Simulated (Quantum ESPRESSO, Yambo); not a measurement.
TlCl (Fm-3m), treated twice.

```
Tl Cl
1.0
     0.00000    3.21955    3.21955
     3.21955    0.00000    3.21955
     3.21955    3.21955    0.00000
Tl Cl
1 1
Cartesian
  0.0000 0.0000 0.0000
  3.2196 3.2196 3.2196
```

The cell and positions are those that the Materials Project relaxed with its own functionals (PBE, PBE+U or r2SCAN), kept fixed. This is not the form that TlCl usually takes at ambient conditions. Spin-orbit coupling is left out unless a run names it.

The first (Yambo, G0W0 on LDA, norm-conserving files, 4×4×4 mesh, 184 bands, screening to 142.9 eV, Godby-Needs plasmon pole) moved the gap on the mesh from 2.18 eV to 3.93 eV.

What gap does the second give (Yambo, one-shot COHSEX on LDA, norm-conserving files, 4×4×4 mesh, 184 bands, screening to 142.9 eV, static)?

5.47 eV, that is +1.54 eV from the first. The static limit lacks the factor Z and usually overshoots.

In the one-shot COHSEX run levels were corrected at 2 k points alone, so a gap called «on the mesh» is the least over those, and an edge elsewhere would be missed.

Where an edge is built on 6p states of lead, bismuth or thallium, scalar-relativistic gaps usually stand too wide, by a few tenths to over one eV.

Wall times in the study that this comes from, which may hold more runs than are used here (LDA, TlCl, 2 atoms, cutoff 54 Ry), all on 4 MPI ranks of Arm Neoverse V1, shared host:

| program | run | k-mesh | bands | wall time |
| --- | --- | --- | --- | --- |
| Quantum ESPRESSO's pw.x | SCF | 6×6×6 | – | 4.8 s |
| Quantum ESPRESSO's pw.x | states at fixed density | 4×4×4 | 438 | 55 s |

Each time is that of one step. Some steps read the files of earlier runs, which need not all be listed here.

[Paths, hosts, dates, memory and timing lines, banners, echoed tables and standing remarks are left out of the program output.]

[Logs are printed without paths, hosts, clocks, repeated set-up lines and the standing remarks that a program may print on its own settings, such as how far it seeks lower states.]

[Runs of the session that timed out or met a known fault of the program may be left out.]

[Hosts, paths, dates, database ids (printed as entryN), source tags and the programs' standing remarks are cut or masked in the printed files.]

[This study's Quantum ESPRESSO runs used version 7.5.]
